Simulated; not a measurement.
# ZnSe (Stilleite, F-43m) under biaxial strain in the (111) plane, part 3 of 3

Aim: how do the optical modes of ZnSe (Stilleite, F-43m) shift and split under this strain?

DFT PBE, scalar-relativistic, plane waves, PAW; PAW set soft_1.

So far, mean static dielectric tensor (ions relaxed, fixed cell): step 4 (modes at rest) 10.8; step 6 (strain 4 %) 12.1.

## Step 7: A member of the series: biaxial strain of -4 % in the (111) plane

The cell takes a biaxial strain of -4 % in the (111) plane. The strained lengths are held, while the rest of the cell and the atoms relax.

Contents of input.yaml:

```yaml
crystal:
  lattice:
    - [0.1124822208, 2.8641441582, 2.8641441582]
    - [2.8641441582, 0.1124822208, 2.8641441582]
    - [2.8641441582, 2.8641441582, 0.1124822208]
  atoms:
    - { symbol: Zn, position: [-0.0028266423, -0.0028266423, -0.0028266423] }
    - { symbol: Se, position: [0.7528266423, 0.7528266423, 0.7528266423] }
  conventional_axes: [[-1, 1, 0], [0, -1, 1], [1, 1, 1]]
kpoints:
  mp_grid: { grid: [12, 12, 12] }
hamiltonian:
  xc: pbe
  pseudopotentials: { kind: paw, paw: { folder: soft_1 } }
scf:
  occupations: { method: gaussian, width: 0.02 }
output:
  forces: true
  stress: true
  eigenvalues: true
relax:
  adjacent_minimum: "off"
  f_tol: 0.001
  max_steps: 60
  cell: { stress_tol: 0.01, fix: [a, b, gamma] }
```

Run with:

```
$ dft run input.yaml --threads 4 --pin off --max-ram 10240MiB --backend cpu --events-out ev --progress --plain --runs-dir out
```

Numbers of over 12 decimals in the logs are rounded to 6 here.

Output:

```text
[...]
Crystal: 2 atoms, lattice volume = 44.224 Å³
Basis set: ecut = 420 eV, 875 PW (Γ), exchange–correlation on 60×60×60 points (8 copies of the dense FFT grid, shifted against one another)
Bands: 18, of which v1, the nominal top of the filled ones, is band 14 counted from 1 (13 counted from 0)
Symmetry: 6 space group operations
[...]
k-points: 189 of 1728 (time reversal used)
[...]
k-point 188: bands = [... 10 lower, 0.7219, 1.3328, 6.2040, 6.2040, 9.9581, 13.6080, 13.6080, 15.4004]
--- Relaxed structure (4 steps of the walk, 4 accepted, 1 SCFs on fresh bases) ---
[...]
cell:  # Å, volume = 44.5095 Å³
    - [0.125039, 2.876701, 2.876701]
    - [2.876701, 0.125039, 2.876701]
    - [2.876701, 2.876701, 0.125039]
  atoms:
    - { symbol: Zn, position: [-0.00386814, -0.00386814, -0.00386814] }
    - { symbol: Se, position: [0.753868, 0.753868, 0.753868] }
[key lines of the parts left out:]
SCF converged after 8 iterations
Free energy (F): -8789.488318 eV
Fermi energy:    7.566708 eV
P = ⅓ Tr σ = 3.5853 GPa (35.853 kbar)
```

Elapsed: 37 s, on 4 threads of AMD EPYC (Zen 3), shared host; peak memory 0.55 GiB; 2.3 min of CPU time.

The steps of the relaxation:

| step | energy less that of the first step (eV) | largest force component (eV/Å) | pressure (GPa) | volume (Å³) |
| --- | --- | --- | --- | --- |
| 1 | 0.0000 | 0.0511 | 4.14 | 44.22 |
| 2 | -0.0011 | 0.0260 | 3.73 | 44.45 |
| 3 | -0.0013 | 0.0013 | 3.58 | 44.52 |
| 4 | -0.0013 | 0.0000 | 3.59 | 44.51 |
| 5* | -0.0014 | 0.0001 | 3.59 | 44.51 |

Relaxation steps marked * repeat the geometry before them on a plane-wave basis chosen anew for their cell, so energy and pressure can jump there.

The run keeps the 6 symmetry operations that it works with, so distortions that break them were not tested.

| conventional cell, symmetrised | before | after | change |
| --- | --- | --- | --- |
| a (Å) | 3.891 | 3.891 | -0.0 % |
| b (Å) | 3.891 | 3.891 | -0.0 % |
| c (Å) | 10.117 | 10.182 | +0.6 % |
| volume (Å³/atom) | 22.11 | 22.25 | +0.6 % |

The atoms that moved most (Å, as changes of fractional coordinates times the final cell):

| atom | dx | dy | dz | length |
| --- | --- | --- | --- | --- |
| Zn1 | -0.006 | -0.006 | -0.006 | 0.011 |
| Se2 | 0.006 | 0.006 | 0.006 | 0.011 |

Final coordinates:

```xyz
2
Lattice="0.1250 2.8767 2.8767 2.8767 0.1250 2.8767 2.8767 2.8767 0.1250" Properties=species:S:1:pos:R:3 pbc="T T T"
Zn   -0.0227   -0.0227   -0.0227
Se    4.4316    4.4316    4.4316
```

This step gave:

| Quantity | Value |
| --- | --- |
| pressure | 3.585 GPa |
| gap on the k-mesh | 1.141 eV |
| volume per atom | 22.25 Å³ |

The largest force component left is 0.050 meV/Å.

## Step 8: Modes of this member: biaxial strain of -4 % in the (111) plane

The zone-centre modes follow for biaxial strain of -4 % in the (111) plane, with the response to a field.

input.yaml, the sections that differ from step 7:

```yaml
crystal:
  lattice:
    - [0.1250394216, 2.876701359, 2.876701359]
    - [2.876701359, 0.1250394216, 2.876701359]
    - [2.876701359, 2.876701359, 0.1250394216]
  atoms:
    - { symbol: Zn, position: [-0.0038681443, -0.0038681443, -0.0038681443] }
    - { symbol: Se, position: [0.7538681443, 0.7538681443, 0.7538681443] }
scf:
  occupations: { method: fixed }
output:
  eigenvalues: true
phonons:
  method: dfpt
  dielectric: true
  rigid_motions: translations
# kpoints, hamiltonian: as in step 7
# relax: removed
```

Output:

```text
[...]
Crystal: 2 atoms, lattice volume = 44.509 Å³
Basis set: ecut = 420 eV, 887 PW (Γ), exchange–correlation on 60×60×60 points (8 copies of the dense FFT grid, shifted against one another)
Bands: 18, of which v1, the nominal top of the filled ones, is band 14 counted from 1 (13 counted from 0)
Symmetry: 6 space group operations
k-points: 476 of 1728 (irreducible under 2 space group operations, time reversal used)
[...]
optical modes at Γ + LO–TO along q̂ = [1.0000, 0.0000, 0.0000]:
      ω (cm⁻¹)  modes    IR ((D/Å)²/amu)
[...]
optical modes at Γ + LO–TO along q̂ = [0.0000, 1.0000, 0.0000]:
      ω (cm⁻¹)  modes    IR ((D/Å)²/amu)
[...]
250.21      1             2.6384
  optical modes at Γ + LO–TO along q̂ = [0.0000, 0.0000, 1.0000]:
      ω (cm⁻¹)  modes    IR ((D/Å)²/amu)
        210.72      1             2.8543
        214.85      1             2.4574
        250.21      1             2.6384
[key lines of the parts left out:]
SCF converged after 10 iterations
Free energy (F): -8789.488318 eV
Fermi energy:    6.996289 eV
```

Wall time 2.3 min (4 threads); peak memory 1.7 GiB.

Numbers from this step:

```
sum-rule residual before enforcement                    : 1.63e-4 eV/Å²
miss of the charge sum rule                             : 2.78e-4 e
estimated error of the dielectric tensor                : 0.02096
estimated error of the Born charges                     : 0.01680 e
highest optical mode at the zone centre (no LO-TO term) : 214.8 cm⁻¹
lowest optical zone-centre mode                         : 208.5 cm⁻¹
mean high-frequency dielectric constant                 : 7.308
largest Born charge (third of the trace)                : 2.024 e
mean static dielectric constant                         : 10.12
top of the zone-centre spectrum with the field          : 250.2 cm⁻¹
```

Without the LO-TO term. Patterns of degenerate modes are one choice out of their space. Modes at Γ, with each element's share of the kinetic energy:

| mode | frequency (cm⁻¹) | symmetry | Zn % | Se % |
| --- | --- | --- | --- | --- |
| 1 | 0.0 | acoustic | 45 | 55 |
| 2 | 0.0 | acoustic | 45 | 55 |
| 3 | 0.0 | acoustic | 45 | 55 |
| 4 | 208.5 | A1 | 55 | 45 |
| 5 | 214.8 | E | 55 | 45 |
| 6 | 214.8 | E | 55 | 45 |

Transverse modes. Lines of the infrared spectrum (strongest = 100):

| position (cm⁻¹) | label | relative intensity |
| --- | --- | --- |
| 208 | A1 | 62 |
| 215 | E | 100 |

Without the LO-TO term the lowest optical mode is real, 208 cm⁻¹, and the highest lies at 214.8 cm⁻¹.

The log warns of the k mesh: “the force constants stand on the 12×12×12 k-mesh, whose period is 12.26 times the interband length at k = (0.0000, 0.0000, 0.0000), direct gap 1.141 eV, under 14: take them and everything formed from them as unconverged”. So the frequencies of this run count as unconverged too.

## Step 9: The series together

The members are set side by side, also those not shown above.

Stress is positive in compression; energies are extrapolated to zero smearing, and E0 is that at rest; the axis is the normal of the plane; the edges not held and the atoms are relaxed in each cell. State of the crystal along the series:

| strain (%) | in-plane stress (GPa) | free strain along [111] (%) | E - E0 (meV/atom) | gap on mesh (eV) | ε∞ along the axis | ε∞ across the axis, mean | ε0 along the axis | ε0 across the axis, mean | largest Born charge in size, a third of the trace (e) |
| --- | --- | --- | --- | --- | --- | --- | --- | --- | --- |
| -4 | 5.378 | 2.544 | 30.17 | 1.141 | 7.572 | 7.176 | 10.92 | 9.727 | 2.024 |
| -3 | 3.925 | 1.886 | 16.7 | 1.169 | 7.484 | 7.196 | 10.86 | 9.908 | 2.041 |
| -2 | 2.543 | 1.243 | 7.301 | 1.178 | 7.42 | 7.236 | 10.82 | 10.14 | 2.059 |
| -1 | 1.235 | 0.6171 | 1.797 | 1.17 | 7.378 | 7.292 | 10.79 | 10.43 | 2.079 |
| 0 | 0.007079 | 0 | 0 | 1.15 | 7.362 | 7.362 | 10.76 | 10.76 | 2.1 |
| 1 | -1.144 | -0.5859 | 1.698 | 1.042 | 7.361 | 7.448 | 10.74 | 11.17 | 2.123 |
| 2 | -2.21 | -1.159 | 6.678 | 0.9435 | 7.383 | 7.545 | 10.72 | 11.64 | 2.145 |
| 3 | -3.193 | -1.712 | 14.72 | 0.8583 | 7.423 | 7.652 | 10.71 | 12.19 | 2.169 |
| 4 | -4.091 | -2.249 | 25.6 | 0.7907 | 7.473 | 7.77 | 10.68 | 12.83 | 2.192 |

Without the LO-TO term; optical modes are counted from below at rest and tracked from member to member by their patterns, and modes that stay within 0.3 cm⁻¹ of each other stand once; labels, where given, are those at rest; the edges not held and the atoms are relaxed in each cell. Optical modes along the series:

| strain (%) | optical mode 1 T2, doublet (cm⁻¹) | optical mode 2 T2, singlet (cm⁻¹) |
| --- | --- | --- |
| -4 | 214.8 | 208.5 |
| -3 | 210.6 | 204.1 |
| -2 | 205.8 | 200.4 |
| -1 | 200.4 | 197.2 |
| 0 | 194.6 | 194.6 |
| 1 | 188.4 | 192.6 |
| 2 | 181.7 | 191.2 |
| 3 | 174.8 | 190.2 |
| 4 | 167.4 | 189.9 |

Value and slope at zero strain of a cubic (a lower polynomial where under five rows exist) through the rows within 2 % of rest. Slopes at rest:

| mode | frequency (cm⁻¹) | shift per percent of strain (cm⁻¹) | shift per GPa of compressive stress (cm⁻¹) |
| --- | --- | --- | --- |
| optical mode 1 T2, doublet | 194.6 | -6.04 | 5.08 |
| optical mode 2 T2, singlet | 194.6 | -2.27 | 1.91 |

## Step 10: What came out

* members: 9
* highest optical mode at the zone centre (no LO-TO term), at rest: 194.6 cm⁻¹
* biaxial modulus in the (111) plane: 119 GPa
* optical mode 1 T2, doublet, shift per percent: -6.04 cm⁻¹
* optical mode 2 T2, singlet, shift per percent: -2.27 cm⁻¹

The stress changes by 1.19 GPa for each percent, a biaxial modulus of 119 GPa in the (111) plane. For each percent the free edge responds with -0.60 %. The strain lowers the symmetry: the level at 194.6 cm⁻¹ splits, into 214.8 and 208.5 cm⁻¹ at -4 %. Within 2 % of rest optical mode 2 T2, singlet bends away from a straight line, so a single slope holds only near rest. The fastest shift in the table of slopes is -6.0 cm⁻¹ for each percent (optical mode 1 T2, doublet), or 5.1 cm⁻¹ for each GPa of compressive stress. For small strain, the measured shift of a line that Raman or infrared light can see, divided by its slope, estimates the stress, if the state of stress is of this kind. For infrared-active modes these slopes hold for the transverse lines; longitudinal ones carry the field and shift otherwise. With the field response the log warns that the k mesh is coarse for the force constants too, so the frequencies are to be taken as unconverged. These are harmonic frequencies at zero temperature: anharmonic shifts, linewidths and thermal expansion are left out. Only the zone centre was solved, so an instability at another wavevector cannot show here.

[Logs are printed without paths, hosts, clocks, repeated set-up lines and the standing remarks that a program may print on its own settings, such as how far it seeks lower states.]

[Hosts, paths, dates, database ids (printed as entryN), source tags and the programs' standing remarks are cut or masked in the printed files.]
